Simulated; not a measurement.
**LiO2 (Fm-3m): phonons and vibrational spectra**

Aim: the phonons of LiO2 (Fm-3m) at a cell relaxed beforehand at this level. After the zone centre comes a 4×4×4 q mesh on a 16×16×16 k mesh.

Method: DFT PBE, scalar-relativistic, plane waves, PAW; PAW set soft_1.

This is a report of a sequence of runs, with most program output left out.

## (1) The starting structure

The structure is cubic, space group Fm-3m (No. 225). Conventional cell: a = 4.636 Å, b = 4.636 Å, c = 4.636 Å, α = 90.00°, β = 90.00°, γ = 90.00°. Nearest to Li lie 8 O at 2.01 Å. Nearest to O lie 4 Li at 2.01 Å. Farther neighbours and most contacts between anions are not listed.

## (2) Modes at Γ

The cell comes from relaxations at this level that are not shown. The zone centre comes first: it holds the modes that light can see, as far as symmetry allows. No field response is asked, since the mesh shows no gap.

input.yaml reads:

```yaml
crystal:
  lattice:
    - [0.0, 2.3179693984, 2.3179693984]
    - [2.3179693984, 0.0, 2.3179693984]
    - [2.3179693984, 2.3179693984, 0.0]
  atoms:
    - { symbol: Li, position: [0.0, 0.0, 0.0] }
    - { symbol: O, position: [0.25, 0.25, 0.25] }
    - { symbol: O, position: [0.75, 0.75, 0.75] }
kpoints:
  mp_grid: { grid: [16, 16, 16] }
hamiltonian:
  xc: pbe
  pseudopotentials: { kind: paw, paw: { folder: soft_1 } }
scf:
  occupations: { method: methfessel_paxton, width: 0.2 }
output:
  eigenvalues: true
phonons:
  method: dfpt
```

Command:

```bash
dft run input.yaml --threads 4 --pin off --max-ram 10240MiB --backend cpu --events-out ev --progress --plain --runs-dir out
```

The job ended after 14 s (4 threads of Arm Neoverse N1, shared host; peak memory 0.59 GiB; 50 s of CPU time).

Numbers from this step:

```
volume per atom                                         : 8.303 Å³
gap on the k-mesh                                       : 0 eV
sum-rule residual before enforcement                    : 7.69e-5 eV/Å²
point group                                             : m-3m
highest optical mode at the zone centre (no LO-TO term) : 454.2 cm⁻¹
lowest optical zone-centre mode                         : 368.4 cm⁻¹
```

Patterns of degenerate modes are one choice out of their space. Modes at Γ, with each element's share of the kinetic energy:

| mode | frequency (cm⁻¹) | symmetry | Li % | O % |
| --- | --- | --- | --- | --- |
| 1 | 0.0 | acoustic | 18 | 82 |
| 2 | 0.0 | acoustic | 18 | 82 |
| 3 | 0.0 | acoustic | 18 | 82 |
| 4 | 368.4 | T2g | 0 | 100 |
| 5 | 368.4 | T2g | 0 | 100 |
| 6 | 368.4 | T2g | 0 | 100 |
| 7 | 454.2 | T1u | 82 | 18 |
| 8 | 454.2 | T1u | 82 | 18 |
| 9 | 454.2 | T1u | 82 | 18 |

Displacements in mode 4 (368.4 cm⁻¹), the largest set to 1:
```
Li1  0.00  0.00  0.00
O2   0.71 -1.00  0.16
O3  -0.71  1.00 -0.16
```

Displacements in mode 7 (454.2 cm⁻¹), the largest set to 1:
```
Li1  0.00  0.00  1.00
O2   0.00  0.00 -0.22
O3   0.00  0.00 -0.22
```

Before it was imposed, the acoustic sum rule was missed by 7.7e-5 eV/Å². Small misses are needed for a sound result but don't prove that mesh and cutoff are converged. The lowest optical mode is real, 368 cm⁻¹.

## (3) Response at finite wavevector

Stability and thermal properties need the whole zone. Linear response on a 4×4×4 q mesh gives force constants as far as a supercell of that size would.

Edit input.yaml of step 2 so:

```diff
@@ -20 +20,8 @@
   method: dfpt
+  qmesh: [4, 4, 4]
+  temperatures: { t_max: 1000, t_step: 50 }
+  qpath:
+    path:
+      - [[0.0, 0.0, 0.0], [0.5, 0.0, 0.5], [0.625, 0.25, 0.625]]
+      - [[0.375, 0.375, 0.75], [0.0, 0.0, 0.0], [0.5, 0.5, 0.5], [0.5, 0.25, 0.75], [0.5, 0.0, 0.5]]
+    npoints: 10
```

Run time: 8.2 min. Hardware: 4 threads; peak memory 3.1 GiB; 32 min of CPU time.

Numbers from this step:

```yaml
sum_rule_residual_before_enforcement: 7.82e-5 eV/Å²
lowest_frequency_on_the_path: -370.3 cm⁻¹
highest_frequency_on_the_path_or_at_a_solved_wavevector: 508.3 cm⁻¹
lowest_mode_on_the_q_mesh_acoustic_modes_at_gamma_apart: -370.3 cm⁻¹
```

Frequencies (cm⁻¹) solved at each irreducible wavevector; negative means imaginary. Frequencies by wavevector, by row:

| q in reciprocal lattice units | star | mode 1 | mode 2 | mode 3 | mode 4 | mode 5 | mode 6 | mode 7 | mode 8 | mode 9 |
| --- | --- | --- | --- | --- | --- | --- | --- | --- | --- | --- |
| 0 0 0 | 1 | 0 | 0 | 0 | 368.4 | 368.4 | 368.4 | 454.2 | 454.2 | 454.2 |
| 0 0 0.25 | 8 | -192.2 | -192.2 | 213.8 | 232.1 | 232.1 | 238.5 | 468.9 | 468.9 | 483.4 |
| 0 0 -0.5 | 4 | -370.3 | -370.3 | -323.1 | -323.1 | -65.2 | 277.9 | 463.5 | 463.5 | 501.4 |
| 0 0.25 0.25 | 6 | -245.6 | -43.6 | 143.8 | 143.8 | 274.8 | 274.8 | 432.8 | 490.3 | 490.3 |
| 0 0.25 -0.5 | 24 | -150.8 | -113.4 | 139.5 | 173.6 | 240.3 | 280.8 | 469.3 | 488.6 | 496.8 |
| 0 0.25 -0.25 | 12 | -357.9 | -292.9 | -85.4 | -67.5 | 231.1 | 239.5 | 461.2 | 481 | 502.2 |
| 0 -0.5 -0.5 | 3 | 199.5 | 199.5 | 275.6 | 275.6 | 280 | 339.9 | 431.6 | 508.3 | 508.3 |
| 0.25 -0.5 -0.25 | 6 | -225.4 | -225.4 | 147.6 | 284.2 | 294.5 | 319.1 | 478.5 | 478.5 | 499.8 |

Interpolated from a 4×4×4 q mesh. Phonon branches along the path, in cm⁻¹:

| point | branch 1 | branch 2 | branch 3 | branch 4 | branch 5 | branch 6 | branch 7 | branch 8 | branch 9 |
| --- | --- | --- | --- | --- | --- | --- | --- | --- | --- |
| Γ | 0 | 0 | 0 | 368 | 368 | 368 | 454 | 454 | 454 |
| halfway | -246 | -44 | 144 | 144 | 275 | 275 | 433 | 490 | 490 |
| X | 200 | 200 | 276 | 276 | 280 | 340 | 432 | 508 | 508 |
| halfway | 172 | 173 | 248 | 263 | 287 | 352 | 447 | 504 | 505 |
| U | -108 | 95 | 168 | 180 | 278 | 352 | 476 | 492 | 496 |
| jump to K | -108 | 95 | 168 | 180 | 278 | 352 | 476 | 492 | 496 |
| halfway | -317 | -191 | 34 | 117 | 208 | 272 | 457 | 479 | 496 |
| Γ | 0 | 0 | 0 | 368 | 368 | 368 | 454 | 454 | 454 |
| halfway | -192 | -192 | 214 | 232 | 232 | 238 | 469 | 469 | 483 |
| L | -370 | -370 | -323 | -323 | -65 | 278 | 464 | 464 | 501 |
| halfway | -270 | -239 | -125 | 74 | 214 | 263 | 476 | 487 | 492 |
| W | -226 | -226 | 148 | 284 | 294 | 319 | 478 | 478 | 500 |
| halfway | -84 | 165 | 196 | 281 | 297 | 351 | 455 | 496 | 506 |
| X | 200 | 200 | 276 | 276 | 280 | 340 | 432 | 508 | 508 |

Tetrahedra on a 24×24×24 mesh, mean over bins of 10 cm-1. Interpolated from a 4×4×4 q mesh. Phonon density of states against wavenumber; read off at these points:

| wavenumber (cm⁻¹) | phonon density of states (1/cm⁻¹/cell) |
| --- | --- |
| -375 | 0 |
| -355 | 0.00419 |
| -325 | 0.00488 |
| -305 | 0.00579 |
| -275 | 0.00903 |
| -255 | 0.00963 |
| -235 | 0.0098 |
| -225 | 0.0122 |
| -205 | 0.00865 |
| -185 | 0.00718 |
| -155 | 0.00593 |
| -135 | 0.00538 |
| -115 | 0.00494 |
| -85 | 0.00469 |
| -65 | 0.00368 |
| -35 | 0.00323 |
| -15 | 0.00322 |
| 5 | 0.00327 |
| 35 | 0.00344 |
| 55 | 0.00422 |
| 85 | 0.00622 |
| 105 | 0.00724 |
| 135 | 0.0105 |
| 155 | 0.0118 |
| 175 | 0.0124 |
| 205 | 0.0119 |
| 225 | 0.0132 |
| 255 | 0.0262 |
| 265 | 0.0301 |
| 275 | 0.0260 |
| 295 | 0.00933 |
| 325 | 0.00623 |
| 345 | 0.00626 |
| 375 | 0 |
| 395 | 0 |
| 415 | 0 |
| 445 | 0.0119 |
| 465 | 0.0370 |
| 495 | 0.0935 |
| 515 | 0 |

The partial phonon density of states has structure finer than the step of the table below, so its rows give means over 50 cm⁻¹, whole bins alone (the curve runs from -378 to 533 cm⁻¹). Peaks (cm⁻¹: height): Li 493.2: 0.0570; O -246.5: 0.01, 263.8: 0.0270, 493.2: 0.0170.

Phonopy on the run's constants, 21x21x21 mesh, Gaussian sigma 6.5 cm-1. Interpolated from a 4×4×4 q mesh. Table of partial phonon density of states by wavenumber; means over each step; values in 1/cm⁻¹/cell:

| wavenumber (cm⁻¹) | Li | O |
| --- | --- | --- |
| -350 | 3.9e-4 | 0.00332 |
| -300 | 5.9e-4 | 0.00603 |
| -250 | 8.1e-4 | 0.00889 |
| -200 | 9.1e-4 | 0.00773 |
| -150 | 6.9e-4 | 0.00540 |
| -100 | 5.9e-4 | 0.00403 |
| -50 | 5.6e-4 | 0.00388 |
| 0 | 1.5e-4 | 9.7e-4 |
| 50 | 5.3e-4 | 0.00316 |
| 100 | 0.00125 | 0.00701 |
| 150 | 0.00162 | 0.00994 |
| 200 | 0.00148 | 0.0112 |
| 250 | 0.00149 | 0.0216 |
| 300 | 5.8e-4 | 0.0111 |
| 350 | 1.8e-4 | 0.00378 |
| 400 | 7.5e-5 | 1.8e-5 |
| 450 | 0.0178 | 0.00295 |
| 500 | 0.0303 | 0.00885 |

Symmetry leaves 8 wavevectors to solve. The lowest mode among them, the acoustic zeros apart, lies at q = (0, 0, -0.5) and is imaginary, 370.3i cm⁻¹, so the energy falls along it.

## (4) Finite displacements in a supercell

Finite displacements in a 2×2×2 supercell give force constants from forces alone. They are exact at the wavevectors that the supercell holds, where they check the linear-response result.

Edit input.yaml of step 3 so:

```diff
@@ -19,4 +19,4 @@
 phonons:
-  method: dfpt
-  qmesh: [4, 4, 4]
+  method: fd
+  supercell: [2, 2, 2]
   temperatures: { t_max: 1000, t_step: 50 }
```

It took 2 min on 4 threads; peak memory 1.2 GiB.

Numbers from this step:

| Item | Value |
| --- | --- |
| atoms in the supercell | 24 |
| sum-rule residual before enforcement | 2.88e-4 eV/Å² |

Interpolated from a 2×2×2 supercell, rough between the solved points. The phonon branches at the labelled points (cm⁻¹):

| point | branch 1 | branch 2 | branch 3 | branch 4 | branch 5 | branch 6 | branch 7 | branch 8 | branch 9 |
| --- | --- | --- | --- | --- | --- | --- | --- | --- | --- |
| Γ | 0 | 0 | 0 | 368 | 368 | 368 | 454 | 454 | 454 |
| halfway | -105 | -105 | -71 | 202 | 202 | 282 | 441 | 486 | 486 |
| X | 200 | 200 | 276 | 276 | 280 | 340 | 432 | 508 | 508 |
| halfway | 146 | 165 | 239 | 252 | 272 | 315 | 443 | 502 | 507 |
| U | -164 | -43 | 110 | 200 | 239 | 252 | 465 | 488 | 501 |
| jump to K | -164 | -43 | 110 | 200 | 239 | 252 | 465 | 488 | 501 |
| halfway | -314 | -182 | -81 | 27 | 167 | 211 | 456 | 474 | 489 |
| Γ | 0 | 0 | 0 | 368 | 368 | 368 | 454 | 454 | 454 |
| halfway | -268 | -268 | 131 | 131 | 191 | 240 | 461 | 461 | 489 |
| L | -370 | -370 | -323 | -323 | -65 | 278 | 464 | 464 | 501 |
| halfway | -289 | -258 | -198 | -189 | 134 | 272 | 473 | 473 | 497 |
| W | -142 | 92 | 92 | 210 | 224 | 236 | 475 | 475 | 504 |
| halfway | 89 | 151 | 204 | 241 | 258 | 296 | 450 | 497 | 506 |
| X | 200 | 200 | 276 | 276 | 280 | 340 | 432 | 508 | 508 |

Tetrahedra on a 24×24×24 mesh, mean over bins of 10 cm-1. Interpolated from a 2×2×2 supercell, rough between the solved points. Phonon density of states against wavenumber; read off at these points:

| wavenumber (cm⁻¹) | phonon density of states (1/cm⁻¹/cell) |
| --- | --- |
| -375 | 0 |
| -345 | 0.00459 |
| -315 | 0.00822 |
| -285 | 0.00925 |
| -255 | 0.00992 |
| -225 | 0.0107 |
| -195 | 0.0123 |
| -185 | 0.0128 |
| -165 | 0.0120 |
| -125 | 0.00839 |
| -95 | 0.00505 |
| -65 | 0.00345 |
| -35 | 0.00299 |
| -5 | 0.00291 |
| 25 | 0.00303 |
| 55 | 0.00362 |
| 85 | 0.00548 |
| 115 | 0.0088 |
| 145 | 0.0119 |
| 175 | 0.0157 |
| 205 | 0.0126 |
| 235 | 0.0183 |
| 265 | 0.0215 |
| 305 | 0.00319 |
| 335 | 0.00136 |
| 365 | 1.6e-4 |
| 395 | 0 |
| 425 | 0 |
| 455 | 0.0357 |
| 475 | 0.0515 |
| 485 | 0.0409 |
| 495 | 0.0743 |
| 515 | 0 |

At Γ the two methods differ by at most 0.0 cm⁻¹.

## (5) Outcome

```yaml
space_group_within_0p01_a: Fm-3m
volume_per_atom: 8.30 Å³
electronic_character: no gap on this mesh
highest_optical_mode_at_the_zone_centre_no_lo_to_term: 454 cm⁻¹
lowest_optical_zone_centre_mode: 368 cm⁻¹
lowest_mode_on_the_q_mesh_acoustic_modes_at_gamma_apart: -370 cm⁻¹
highest_frequency_on_the_path_or_at_a_solved_wavevector: 508 cm⁻¹
imaginary_modes_on_the_4x4x4_q_mesh: yes
```

What this shows: Modes are clearly imaginary (beyond 10i cm⁻¹) at 6 of the 8 irreducible wavevectors, most at q = (0, 0, -0.5) (370.3i cm⁻¹), so this structure is not a minimum of the energy. The optical modes at Γ span 368 to 454 cm⁻¹. The highest mode in this list at Γ, 454.2 cm⁻¹, is mostly motion of Li (82 % of the kinetic energy). Finite displacements and linear response differ by 0.0 cm⁻¹ in the highest zone-centre mode. With no gap, or one that is small against the smearing, the frequencies hang on the k mesh and the smearing, most of all near Kohn anomalies. The phonon runs are without spin polarisation, although the cell has an odd electron count. These are harmonic frequencies at zero temperature: anharmonic shifts, linewidths and thermal expansion are left out.

[Logs are printed without paths, hosts, clocks, repeated set-up lines and the standing remarks that a program may print on its own settings, such as how far it seeks lower states.]

[Hosts, paths, dates, database ids (printed as entryN), source tags and the programs' standing remarks are cut or masked in the printed files.]
